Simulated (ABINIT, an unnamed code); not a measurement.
Two runs on Ba2H6Os (Fm-3m).

```xyz
9
Lattice="0.0000 4.0462 4.0462 4.0462 0.0000 4.0462 4.0462 4.0462 0.0000" Properties=species:S:1:pos:R:3 pbc="T T T"
Ba    6.0693    6.0693    6.0693
Ba    2.0231    2.0231    2.0231
H     4.0462    4.0462    6.3600
H     4.0462    1.7324    4.0462
H     1.7324    4.0462    4.0462
H     4.0462    4.0462    1.7324
H     4.0462    6.3600    4.0462
H     6.3600    4.0462    4.0462
Os    0.0000    0.0000    0.0000
```

The cell and positions are those that the Materials Project relaxed with its own functionals (PBE, PBE+U or r2SCAN), kept fixed. Spin-orbit coupling is left out unless a run names it.

The first (ABINIT, G0W0 on LDA, norm-conserving files, 2×2×2 mesh, 108 bands, screening to 114.3 eV, Godby-Needs plasmon pole) moved the gap on the mesh from 1.78 eV to 2.61 eV.

Q: What gap does the second give (ABINIT, G0W0 on LDA, norm-conserving files, 2×2×2 mesh, 108 bands, screening to 114.3 eV, contour deformation)?

2.59 eV, that is −0.01 eV from the first. These two treatments agree here; that need not hold for other pole counts or grids.

In the G0W0 run levels were corrected at 2 k points alone, so a gap called «on the mesh» is the least over those, and an edge elsewhere would be missed.

The 2×2×2 mesh is coarse for this cell, which bears on the long-range parts of exchange and screening.

Wall times in the study that this comes from, which may hold more runs than are used here (ABINIT, LDA, Ba2H6Os, 9 atoms, cutoff 33 Ha), on shared hosts:

| run | k-mesh | bands | screening cutoff | frequencies | hardware | wall time |
| --- | --- | --- | --- | --- | --- | --- |
| SCF | 4×4×4 | – | – | – | 4 MPI ranks of Intel Xeon 6975P-C (Granite Rapids) | 21 s |
| states at fixed density | 2×2×2 | 258 | – | – | 3 MPI ranks of Intel Xeon 6975P-C (Granite Rapids) | 96 s |
| screening | 2×2×2 | 108 | 4.2 Ha | plasmon pole | 4 MPI ranks of Intel Xeon 6975P-C (Granite Rapids) | 18 s |
| G0W0 self-energy | 2×2×2 | 108 | 4.2 Ha | plasmon pole | 4 MPI ranks of Intel Xeon 6975P-C (Granite Rapids) | 7.5 s |
| screening | 2×2×2 | 108 | 4.2 Ha | – | 4 MPI ranks of Intel Xeon 6975P-C (Granite Rapids) | 22 s |
| G0W0 self-energy | 2×2×2 | 108 | 4.2 Ha | contour deformation | 4 MPI ranks of Intel Xeon 6975P-C (Granite Rapids) | 6.1 s |

Each time is that of one step. Some steps read the files of earlier runs, which need not all be listed here.

[Paths, hosts, dates, memory and timing lines, banners, echoed tables and standing remarks are left out of the program output.]

[Logs are printed without paths, hosts, clocks, repeated set-up lines and the standing remarks that a program may print on its own settings, such as how far it seeks lower states.]

[Runs of the session that timed out or met a known fault of the program may be left out.]

[Hosts, paths, dates, database ids (printed as entryN), source tags and the programs' standing remarks are cut or masked in the printed files.]

[G0W0 gaps are taken among the corrected bands and points alone; a level outside them can change the order at an edge.]

[Where the unnamed code stands beside ABINIT at settings called matched, ABINIT's density can come from a denser mesh and the files from another edition; pairs whose starting gaps differed by over 0.03 eV were left out, so agreement reads better than it is.]
